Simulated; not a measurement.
# KMgF3 (Pm-3m): the gap up the ladder of methods

Aim: the gap of KMgF3 (Pm-3m) at several levels of theory on one structure, with the time that each takes.

Calculated with an electronic-structure code; density functionals, hybrids and G0W0, plane waves, PAW.

## Step 1: Set-up

It takes space group Pm-3m (No. 221, cubic). The conventional cell has a = 3.986 Å, b = 3.986 Å, c = 3.986 Å, α = 90.00°, β = 90.00°, γ = 90.00°. Nearest to K lie 12 F at 2.82 Å. Nearest to Mg lie 6 F at 1.99 Å. Nearest to F lie 2 Mg at 1.99 Å and 4 K at 2.82 Å. Farther neighbours and most contacts between anions are not listed.

The cell and positions come from the Crystallography Open Database and are kept as given unless a step says otherwise.

The logs state that the PAW files were generated under PBE.

## Step 2: LDA on the 6×6×6 mesh

This step: DFT, LDA, plane waves, PAW; PAW set soft_1.

input.yaml

```yaml
crystal:
  lattice:
    - [3.9859, 0.0, 0.0]
    - [0.0, 3.9859, 0.0]
    - [0.0, 0.0, 3.9859]
  atoms:
    - { symbol: K, position: [0.5, 0.5, 0.5] }
    - { symbol: Mg, position: [0.0, 0.0, 0.0] }
    - { symbol: F, position: [0.5, 0.0, 0.0] }
    - { symbol: F, position: [0.0, 0.5, 0.0] }
    - { symbol: F, position: [0.0, 0.0, 0.5] }
kpoints:
  mp_grid: { grid: [6, 6, 6] }
  band_path:
    path: [[0.0, 0.0, 0.0], [0.0, 0.5, 0.0], [0.5, 0.5, 0.0], [0.5, 0.5, 0.5]]
    npoints: 1
hamiltonian:
  xc: lda
  pseudopotentials: { kind: paw, paw: { folder: soft_1 }, xc_functional: pbe }
scf:
  occupations: { method: fixed }
  n_extra_bands: 5
output:
  eigenvalues: true
  forces: true
  stress: true
```

On the command line:

```bash
> dft run input.yaml --threads 2 --pin off --max-ram 92160MiB --backend cuda --events-out ev --progress --plain --runs-dir out --devices 1 --max-vram 13GiB
```

Numbers of over 12 decimals in the logs are rounded to 6 here.

Log:

```text
scf.n_extra_bands = 5 over 20 filled bands (N_el = 40.0): the run solves 25 bands
GPUs: using 1 of 1 available (devices: 1).
Engine: dft, x86_64-unknown-linux-gnu
Pseudopotentials: kind: paw
Pseudopotential: K, paw, valence charge 9, recommended cutoff 420 eV (normal), soft_1/K.paw
Pseudopotential: Mg, paw, valence charge 10, recommended cutoff 420 eV (normal), soft_1/Mg.paw
Pseudopotential: F, paw, valence charge 7, recommended cutoff 420 eV (normal), soft_1/F.paw
Functional definition: SPW92
  exchange = slater_x
  correlation = pw_c
device memory: the entry about to start is reckoned to put 0.9 GiB on a device that reports 56.1 GiB free (of which the cap on the GPU budget leaves the run 13.0 GiB)
GPU FFT provider: cuFFT
GPU libraries: cuBLAS 13.8.2, cuFFT 12.4.0, cuSOLVER 12.3.4
Crystal: 5 atoms, lattice volume = 63.326 Å³
Basis set: ecut = 420 eV, 1237 PW (Γ)
Bands: 25, of which v1, the nominal top of the filled ones, is band 20 counted from 1 (19 counted from 0)
Symmetry: 48 space group operations
Space group: Pm-3m (ITA 221), of the structure as read, at distance tolerance 4.0e-5 Å
k-points: 20 of 216
Non-local potential: K, projectors of the file, l = 0: 3, l = 1: 2, l = 2: 2
Non-local potential: Mg, projectors of the file, l = 0: 3, l = 1: 2, l = 2: 1
Non-local potential: F, projectors of the file, l = 0: 2, l = 1: 2, l = 2: 1
PAW form: soft (Blöchl's): semilocal exchange-correlation on the pseudo side does not see the compensation charge
PAW frozen core: K, regenerated for the run's functional, and the local potential with it (the file was generated under x = pbe(κ = 0.804, μ = 0.219515), c = pbe(β = 0.066725))
PAW frozen core: Mg, regenerated for the run's functional, and the local potential with it (the file was generated under x = pbe(κ = 0.804, μ = 0.219515), c = pbe(β = 0.066725))
PAW frozen core: F, regenerated for the run's functional, and the local potential with it (the file was generated under x = pbe(κ = 0.804, μ = 0.219515), c = pbe(β = 0.066725))
PAW one-centre angular grid: K, 110 points (default); XC on 64 Gauss nodes
PAW one-centre angular grid: Mg, 110 points (default); XC on 64 Gauss nodes
PAW one-centre angular grid: F, 110 points (default); XC on 64 Gauss nodes
Initial density: superposition of atomic densities (chi_scale 0.1, normalization cell, long waves kept (reshape's long-wave potential 0.00 eV rms))
Initial wavefunctions: pseudopotential atomic-orbital guess
GPU buffer pool allocated for 19683 grid points (all kernels)
GPU transforms: local potential and band sums: pruned to the plane-wave sphere, on 27×27×27
Functional: x = slater, c = lda
SCF iter   1: F=—  HF=-5791.535353 eV  |F-HF|=—  |Δ(HF+E_count)|=         —  Δρ=1.54e-1  dr2=1.19e1  ethr=3.10e-3  ⟨swp⟩=4.0  Hψ=2200  notcnv=0  defer=26
preconditioner: auto → Resta (q_TF=auto, 2.527 Å⁻¹)  ε∞=3.7  [insulator: Δε(μ)=4.504 eV  Ē_g=15.558 eV  n_scr=18 (ndim 8)  ℏωp=25.6 eV  f_vac=0.000  ε∞_Penn≈3.7]
SCF iter   2: F=—  HF=-5787.987234 eV  |F-HF|=—  |Δ(HF+E_count)|=    3.55e0  Δρ=5.15e-2  dr2=1.23e0  ethr=3.10e-3  ⟨swp⟩=3.3  Hψ=1192  notcnv=0  defer=47
SCF iter   3: F=—  HF=-5787.703988 eV  |F-HF|=—  |Δ(HF+E_count)|=   2.83e-1  Δρ=2.14e-2  dr2=3.47e-1  ethr=3.07e-3  ⟨swp⟩=3.0  Hψ=1052  notcnv=0  defer=32
SCF iter   4: F=—  HF=-5787.604279 eV  |F-HF|=—  |Δ(HF+E_count)|=   9.97e-2  Δρ=7.75e-3  dr2=4.74e-2  ethr=8.68e-4  ⟨swp⟩=3.0  Hψ=822  notcnv=0  defer=53
SCF iter   5: F=—  HF=-5787.586785 eV  |F-HF|=—  |Δ(HF+E_count)|=   1.75e-2  Δρ=1.14e-3  dr2=1.31e-3  ethr=1.19e-4  ⟨swp⟩=3.0  Hψ=950  notcnv=0  defer=54
SCF iter   6: F=—  HF=-5787.586319 eV  |F-HF|=—  |Δ(HF+E_count)|=   4.66e-4  Δρ=2.16e-4  dr2=2.84e-5  ethr=3.28e-6  ⟨swp⟩=2.0  Hψ=1111  notcnv=0  defer=54
SCF iter   7: F=—  HF=-5787.586517 eV  |F-HF|=—  |Δ(HF+E_count)|=   1.98e-4  Δρ=4.45e-5  dr2=1.35e-6  ethr=7.09e-8  ⟨swp⟩=2.0  Hψ=739  notcnv=0  defer=53
SCF iter   8: F=-5787.586516 eV  HF=-5787.586516 eV  |F-HF|=5.47e-8  |Δ(HF+E_count)|=   3.52e-7  Δρ=9.94e-6  dr2=7.98e-8  ethr=2.50e-10  ⟨swp⟩=11.5  Hψ=3026  notcnv=0
SCF 1 converged in 8 iterations: F = -5787.586516 eV  dr2 = 7.98e-8
[...]
device memory: the entry about to start is reckoned to put 0.6 GiB on a device that reports 61.6 GiB free (of which the cap on the GPU budget leaves the run 13.0 GiB)
NSCF: frozen V_eff on 4 k-points
SCF converged after 8 iterations
Free energy (F): -5787.586516 eV
Harris-Foulkes:  -5787.586516 eV  (|F-HF|=5.47e-8)
Internal energy: -5787.586516 eV  (E = F + TS)
E sigma→0 (E₀):  -5787.586516 eV
Fermi energy:    2.395956 eV
--- Per-component energies (eV) ---
  E_band       = -511.224581
  E_kinetic    = 918.763252
  E_local      = -3837.083370  (includes V_loc(G=0)·N_el)
  E_nonlocal   = 478.627778
  E_hartree    = 1359.620632
  E_xc         = -388.111666
  E_vxc        = -494.326502  (∫ρ·V_xc dr)
  E_paw        = -1598.515212  (= ΣΔE_a)
  E_vpaw       = -296.465112  (= ΣTr[D̂ρ^β])
  E_aug_tail   = 0.001889  (compensation charges beyond the density's cutoff)
  E_ewald      = -2721.637555
  E_core_change = 0.747735  (= ΣΔE_core)
  E_smearing   = -0.000000  (= −TS)
  E_closure    = 0.000000  (closes the sum)
  Σ components = -5787.586516   (vs F -5787.586516, Δ=0.00e0)
--- Forces (eV/Å), atoms counted from 1 ---
  atom   1  K      0.00000000    -0.00000000     0.00000000
  atom   2  Mg    -0.00000000    -0.00000000     0.00000000
  atom   3  F      0.00000000    -0.00000000     0.00000000
  atom   4  F      0.00000000    -0.00000000     0.00000000
  atom   5  F      0.00000000     0.00000000     0.00000000
  max |Σ_I F_I| component: 3.83e-25 eV/Å
--- Stress (GPa, compression-positive) ---
       -4.391978       0.000000       0.000000
        0.000000      -4.391978       0.000000
        0.000000       0.000000      -4.391978
  P = ⅓ Tr σ = -4.3920 GPa (-43.920 kbar)
--- Band table (eV; the first three rows and the last of 20) ---
  k-point 0: bands = [... 16 lower, 1.7554, 2.0705, 2.0705, 2.0705, 9.3765, 12.2030, 12.2030, 14.4219, ... 1 higher]
  k-point 1: bands = [... 16 lower, 1.6965, 1.8004, 2.0156, 2.0156, 9.8648, 12.4548, 12.4940, 14.5560, ... 1 higher]
  k-point 2: bands = [... 16 lower, 1.5758, 1.5758, 1.9073, 1.9073, 11.0478, 12.9428, 12.9877, 14.8666, ... 1 higher]
  k-point 19: bands = [... 16 lower, 1.2645, 2.3960, 2.3960, 2.3960, 12.5960, 12.5960, 12.5960, 15.9816, ... 1 higher]
```

The job ended after 4.8 s (1 × NVIDIA H100 80GB HBM3 (shared by 6 runs) with 2 threads of AMD EPYC 7R13 (Zen 3), shared host; peak memory 0.91 GiB).

This step gave:

```yaml
pressure: -4.392 GPa
gap: 6.981 eV
valence_top_at: R
conduction_bottom_at: Γ
least_direct_gap: 7.306 eV
```

Over mesh and listed points the gap is 6.981 eV, from k = (0.500, 0.500, 0.500) to k = Γ. The least direct gap found is 7.306 eV, at k = Γ. The pressure in this cell is -4 GPa; the cell is kept.

## Step 3: PBEsol on the 6×6×6 mesh

This step: DFT, PBEsol, plane waves, PAW; PAW set soft_1.

input.yaml, as its differences from that of step 2:

```diff
@@ -17,3 +17,3 @@
 hamiltonian:
-  xc: lda
+  xc: pbesol
   pseudopotentials: { kind: paw, paw: { folder: soft_1 }, xc_functional: pbe }
```

Log:

```text
[...]
GPUs: using 1 of 1 available (devices: 1).
[...]
GPU FFT provider: cuFFT
GPU libraries: cuBLAS 13.8.2, cuFFT 12.4.0, cuSOLVER 12.3.4
Crystal: 5 atoms, lattice volume = 63.326 Å³
Basis set: ecut = 420 eV, 1237 PW (Γ), exchange–correlation on 54×54×54 points (8 copies of the dense FFT grid, shifted against one another)
Bands: 25, of which v1, the nominal top of the filled ones, is band 20 counted from 1 (19 counted from 0)
Symmetry: 48 space group operations
[...]
k-points: 20 of 216
[...]
GPU buffer pool allocated for 19683 grid points (all kernels)
[...]
SCF iter   1: F=—  HF=-5841.184609 eV  |F-HF|=—  |Δ(HF+E_count)|=         —  Δρ=1.50e-1  dr2=1.12e1  ethr=3.10e-3  ⟨swp⟩=4.0  Hψ=2200  notcnv=0  defer=27
[...]
SCF iter   8: F=-5837.500073 eV  HF=-5837.500073 eV  |F-HF|=1.43e-8  |Δ(HF+E_count)|=   8.71e-7  Δρ=5.56e-6  dr2=1.92e-8  ethr=2.50e-10  ⟨swp⟩=10.3  Hψ=2848  notcnv=0
SCF 1 converged in 8 iterations: F = -5837.500073 eV  dr2 = 1.92e-8
[...]
NSCF: frozen V_eff on 4 k-points
SCF converged after 8 iterations
Free energy (F): -5837.500073 eV
[...]
Internal energy: -5837.500073 eV  (E = F + TS)
E sigma→0 (E₀):  -5837.500073 eV
Fermi energy:    2.715821 eV
[...]
--- Stress (GPa, compression-positive) ---
        0.346757      -0.000000       0.000000
       -0.000000       0.346757       0.000000
        0.000000       0.000000       0.346757
  P = ⅓ Tr σ = 0.3468 GPa (3.468 kbar)
--- Band table (eV; the first three rows and the last of 20) ---
  k-point 0: bands = [... 16 lower, 2.0819, 2.3928, 2.3928, 2.3928, 9.8616, 12.6721, 12.6721, 14.8353, ... 1 higher]
  k-point 1: bands = [... 16 lower, 2.0243, 2.1284, 2.3387, 2.3387, 10.3482, 12.9198, 12.9604, 14.9646, ... 1 higher]
  k-point 2: bands = [... 16 lower, 1.9045, 1.9045, 2.2331, 2.2331, 11.5321, 13.4143, 13.4442, 15.2660, ... 1 higher]
  k-point 19: bands = [... 16 lower, 1.5989, 2.7158, 2.7158, 2.7158, 13.0379, 13.0379, 13.0379, 16.5353, ... 1 higher]
```

Wall time 3.2 s (1 × NVIDIA H100 80GB HBM3 (shared by 6 runs) with 2 threads); peak memory 0.91 GiB; 3 s of CPU time.

Numbers from this step:

* pressure: 0.3468 GPa
* gap: 7.146 eV
* valence top at: R
* conduction bottom at: Γ
* least direct gap: 7.469 eV

Over mesh and listed points the gap is 7.146 eV, from k = (0.500, 0.500, 0.500) to k = Γ. The least direct gap found is 7.469 eV, at k = Γ. PBEsol against LDA: 7.146 − 6.981 = +0.165 eV, with the same mesh, files and cutoff, and both edges at the same k points.

## Step 4: PBE on the 6×6×6 mesh

Levels along a band path and on the mesh show where this functional puts the band edges.

This step: DFT, PBE, plane waves, PAW; PAW set soft_1.

input.yaml

```yaml
crystal:
  lattice:
    - [3.9859, 0.0, 0.0]
    - [0.0, 3.9859, 0.0]
    - [0.0, 0.0, 3.9859]
  atoms:
    - { symbol: K, position: [0.5, 0.5, 0.5] }
    - { symbol: Mg, position: [0.0, 0.0, 0.0] }
    - { symbol: F, position: [0.5, 0.0, 0.0] }
    - { symbol: F, position: [0.0, 0.5, 0.0] }
    - { symbol: F, position: [0.0, 0.0, 0.5] }
kpoints:
  mp_grid: { grid: [6, 6, 6] }
  band_path:
    path:
      - [[0.0, 0.0, 0.0], [0.0, 0.5, 0.0], [0.5, 0.5, 0.0], [0.0, 0.0, 0.0], [0.5, 0.5, 0.5], [0.0, 0.5, 0.0]]
      - [[0.5, 0.5, 0.5], [0.5, 0.5, 0.0]]
    npoints: 10
hamiltonian:
  xc: pbe
  pseudopotentials: { kind: paw, paw: { folder: soft_1 } }
scf:
  occupations: { method: fermi_dirac, width: 0.02 }
  n_extra_bands: 5
output:
  eigenvalues: true
  forces: true
  stress: true
  write_density: true
  write_potential: true
  elf: true
  volumetric_format: npy
```

Log:

```text
[...]
GPUs: using 1 of 1 available (devices: 1).
[...]
GPU FFT provider: cuFFT
GPU libraries: cuBLAS 13.8.2, cuFFT 12.4.0, cuSOLVER 12.3.4
Crystal: 5 atoms, lattice volume = 63.326 Å³
Basis set: ecut = 420 eV, 1237 PW (Γ), exchange–correlation on 54×54×54 points (8 copies of the dense FFT grid, shifted against one another)
[...]
k-point 0: bands = [... 16 lower, 2.1977, 2.5015, 2.5015, 2.5015, 10.1562, 12.9136, 12.9136, 15.0380, ... 1 higher]
  k-point 1: bands = [... 16 lower, 2.1418, 2.2449, 2.4485, 2.4485, 10.6374, 13.1556, 13.1999, 15.1603, ... 1 higher]
  k-point 2: bands = [... 16 lower, 2.0247, 2.0247, 2.3453, 2.3453, 11.8130, 13.6622, 13.6673, 15.4424, ... 1 higher]
  k-point 19: bands = [... 16 lower, 1.7158, 2.8221, 2.8221, 2.8221, 13.2845, 13.2845, 13.2845, 16.7873, ... 1 higher]
[key lines of the parts left out:]
SCF converged after 8 iterations
Free energy (F): -5894.704537 eV
Fermi energy:    6.513684 eV
P = ⅓ Tr σ = 3.8300 GPa (38.300 kbar)
```

Wall time 9.2 s (1 × NVIDIA H100 80GB HBM3 (shared by 6 runs) with 2 threads); peak memory 0.94 GiB; 3.3 s of CPU time.

Numbers from this step:

```yaml
pressure: 3.830 GPa
gap: 7.334 eV
valence_top_at: R
conduction_bottom_at: Γ
least_direct_gap: 7.655 eV
```

Over mesh and path the gap is 7.334 eV, from k = (0.500, 0.500, 0.500) to k = Γ. The least direct gap found is 7.655 eV, at k = Γ. PBE against PBEsol: 7.334 − 7.146 = +0.188 eV, with the same mesh, files and cutoff, and both edges at the same k points.

## Step 5: r2SCAN on the 6×6×6 mesh

r2SCAN is a meta-GGA: it depends on the kinetic-energy density as well as on the density and its gradient.

This step: DFT, r2SCAN, plane waves, PAW; PAW set soft_1.

input.yaml, the sections that differ from step 4:

```yaml
kpoints:
  mp_grid: { grid: [6, 6, 6] }
  band_path:
    path: [[0.0, 0.0, 0.0], [0.0, 0.5, 0.0], [0.5, 0.5, 0.0], [0.5, 0.5, 0.5]]
    npoints: 1
hamiltonian:
  xc: r2scan
  pseudopotentials: { kind: paw, paw: { folder: soft_1 } }
scf:
  occupations: { method: fixed }
  n_extra_bands: 5
# crystal, output: as in step 4
```

Log:

```text
[...]
GPUs: using 1 of 1 available (devices: 1).
[...]
GPU FFT provider: cuFFT
GPU libraries: cuBLAS 13.8.2, cuFFT 12.4.0, cuSOLVER 12.3.4
Crystal: 5 atoms, lattice volume = 63.326 Å³
Basis set: ecut = 500 eV, 1575 PW (Γ), exchange–correlation on 120×120×120 points (64 copies of the dense FFT grid, shifted against one another)
[...]
k-point 0: bands = [... 16 lower, 1.5648, 1.8849, 1.8849, 1.8849, 10.4754, 13.0606, 13.0606, 15.3656, ... 1 higher]
  k-point 1: bands = [... 16 lower, 1.5108, 1.6366, 1.8311, 1.8311, 10.9575, 13.3070, 13.3639, 15.4895, ... 1 higher]
  k-point 2: bands = [... 16 lower, 1.3977, 1.3977, 1.7255, 1.7255, 12.1408, 13.8293, 13.9086, 15.7744, ... 1 higher]
  k-point 19: bands = [... 16 lower, 1.0972, 2.1997, 2.1997, 2.1997, 13.6025, 13.6025, 13.6025, 17.1170, ... 1 higher]
[key lines of the parts left out:]
SCF converged after 8 iterations
Free energy (F): -5907.329598 eV
Fermi energy:    2.199685 eV
P = ⅓ Tr σ = -0.1294 GPa (-1.294 kbar)
```

Run time: 3.8 s. Hardware: 1 × NVIDIA H100 80GB HBM3 (shared by 6 runs) with 2 threads; peak memory 0.97 GiB; 3.8 s of CPU time.

Numbers from this step:

```yaml
pressure: -0.1294 GPa
gap: 8.276 eV
valence_top_at: R
conduction_bottom_at: Γ
least_direct_gap: 8.591 eV
```

Over mesh and listed points the gap is 8.276 eV, from k = (0.500, 0.500, 0.500) to k = Γ. The least direct gap found is 8.591 eV, at k = Γ. r2SCAN against PBE: 8.276 − 7.334 = +0.942 eV. The runs also differ in plane-wave cutoff (420 eV and 500 eV), so how much of this comes from the functional alone is not known.

## Step 6: HSE06 on the 4×4×4 mesh

HSE06 mixes in a quarter of exact exchange at short range.

This step: DFT, HSE06, plane waves, PAW; PAW set soft_1.

input.yaml, the sections that differ from step 5:

```yaml
kpoints:
  mp_grid: { grid: [4, 4, 4] }
  band_path:
    path: [[0.0, 0.0, 0.0], [0.0, 0.5, 0.0], [0.5, 0.5, 0.0], [0.5, 0.5, 0.5]]
    npoints: 1
hamiltonian:
  xc: hse06
  pseudopotentials: { kind: paw, paw: { folder: soft_1 } }
output:
  eigenvalues: true
# crystal, scf: as in step 5
```

Log:

```text
[...]
GPUs: using 1 of 1 available (devices: 1).
[...]
davidson cushion auto → on  (no smearing: the cushion is to keep the highest requested band from converging to the state above it; pin scf.eigensolver.cushion to override)
[...]
GPU FFT provider: cuFFT
GPU libraries: cuBLAS 13.8.2, cuFFT 12.4.0, cuSOLVER 12.3.4
Crystal: 5 atoms, lattice volume = 63.326 Å³
Basis set: ecut = 420 eV, 1237 PW (Γ)
[...]
Fermi energy:    1.111555 eV
[...]
--- Band table (eV; the first three rows and the last of 10) ---
  k-point 0: bands = [... 16 lower, 0.4477, 0.8082, 0.8082, 0.8082, 10.6869, 13.5300, 13.5300, 15.8558, ... 1 higher]
  k-point 1: bands = [... 16 lower, 0.3356, 0.3356, 0.6941, 0.6941, 11.7221, 14.0575, 14.1224, 16.1493, ... 1 higher]
  k-point 2: bands = [... 16 lower, 0.2160, 0.2160, 0.5811, 0.5811, 13.5472, 13.9745, 14.6383, 16.5171, ... 1 higher]
  k-point 9: bands = [... 16 lower, 0.0206, 1.1116, 1.1116, 1.1116, 13.9864, 13.9864, 13.9864, 17.4455, ... 1 higher]
[key lines of the parts left out:]
Free energy (F): -5895.551877 eV
```

Run time: 11 s. Hardware: 1 × NVIDIA H100 80GB HBM3 (shared by 6 runs) with 2 threads; peak memory 1.1 GiB.

This step gave:

```
gap                     : 9.575 eV
valence top at          : R
conduction bottom at    : Γ
least direct gap        : 9.879 eV
exact-exchange fraction : 0.25
```

Over mesh and listed points the gap is 9.575 eV, from k = (0.500, 0.500, 0.500) to k = Γ. The least direct gap found is 9.879 eV, at k = Γ. HSE06 against PBE: 9.575 − 7.334 = +2.241 eV. The runs also differ in mesh (6×6×6 and 4×4×4), so how much of this comes from the functional alone is not known.

## Step 7: PBE0 on the 4×4×4 mesh

PBE0 mixes in a quarter of exact exchange at all distances.

This step: DFT, PBE0, plane waves, PAW; PAW set soft_1.

input.yaml, as its differences from that of step 6:

```diff
@@ -17,3 +17,3 @@
 hamiltonian:
-  xc: hse06
+  xc: pbe0
   pseudopotentials: { kind: paw, paw: { folder: soft_1 } }
```

Log:

```text
[...]
GPUs: using 1 of 1 available (devices: 1).
[...]
GPU FFT provider: cuFFT
GPU libraries: cuBLAS 13.8.2, cuFFT 12.4.0, cuSOLVER 12.3.4
Crystal: 5 atoms, lattice volume = 63.326 Å³
Basis set: ecut = 420 eV, 1237 PW (Γ)
Bands: 25, of which v1, the nominal top of the filled ones, is band 20 counted from 1 (19 counted from 0)
Symmetry: 48 space group operations
[...]
k-points: 10 of 64
[...]
Fermi energy:    0.694687 eV
[...]
--- Band table (eV; the first three rows and the last of 10) ---
  k-point 0: bands = [... 16 lower, 0.0280, 0.3929, 0.3929, 0.3929, 11.0342, 13.8974, 13.8974, 16.2315, ... 1 higher]
  k-point 1: bands = [... 16 lower, -0.0854, -0.0854, 0.2773, 0.2773, 12.0763, 14.4290, 14.4911, 16.5281, ... 1 higher]
  k-point 2: bands = [... 16 lower, -0.2061, -0.2061, 0.1626, 0.1626, 13.9120, 14.3374, 15.0144, 16.9013, ... 1 higher]
  k-point 9: bands = [... 16 lower, -0.3971, 0.6947, 0.6947, 0.6947, 14.3518, 14.3518, 14.3518, 17.8057, ... 1 higher]
[key lines of the parts left out:]
Free energy (F): -5896.279500 eV
```

The job ended after 8.3 s (1 × NVIDIA H100 80GB HBM3 (shared by 6 runs) with 2 threads; peak memory 1.1 GiB; 9.4 s of CPU time).

This step gave:

| Quantity | Value |
| --- | --- |
| gap | 10.34 eV |
| valence top at | R |
| conduction bottom at | Γ |
| least direct gap | 10.64 eV |
| exact-exchange fraction | 0.25 |

Over mesh and listed points the gap is 10.340 eV, from k = (0.500, 0.500, 0.500) to k = Γ. The least direct gap found is 10.641 eV, at k = Γ. PBE0 against HSE06: 10.340 − 9.575 = +0.765 eV, with the same mesh, files and cutoff, and both edges at the same k points.

(Continued in part 2 of 2.)

[Paths, hosts, dates, memory and timing lines, banners, echoed tables and standing remarks are left out of the program output.]

[Logs are printed without paths, hosts, clocks, repeated set-up lines and the standing remarks that a program may print on its own settings, such as how far it seeks lower states.]

[Runs of the session that timed out or met a known fault of the program may be left out.]

[Cells called generated may have been cut or substituted from an entry of the Crystallography Open Database or the Materials Project.]

[Hosts, paths, dates, database ids (printed as entryN), source tags and the programs' standing remarks are cut or masked in the printed files.]

[Where an RPA ε∞ is given, it is that of the G0W0 mesh and is not shown converged in it. Names of k-points follow the symmetry that the program found, which can be lower than the space group named. Band edges on a path are those of the sampled points; other points can move an edge, and change direct to indirect where valleys lie close.]

[Hybrid gaps are those of their k-mesh and are not shown converged in it.]
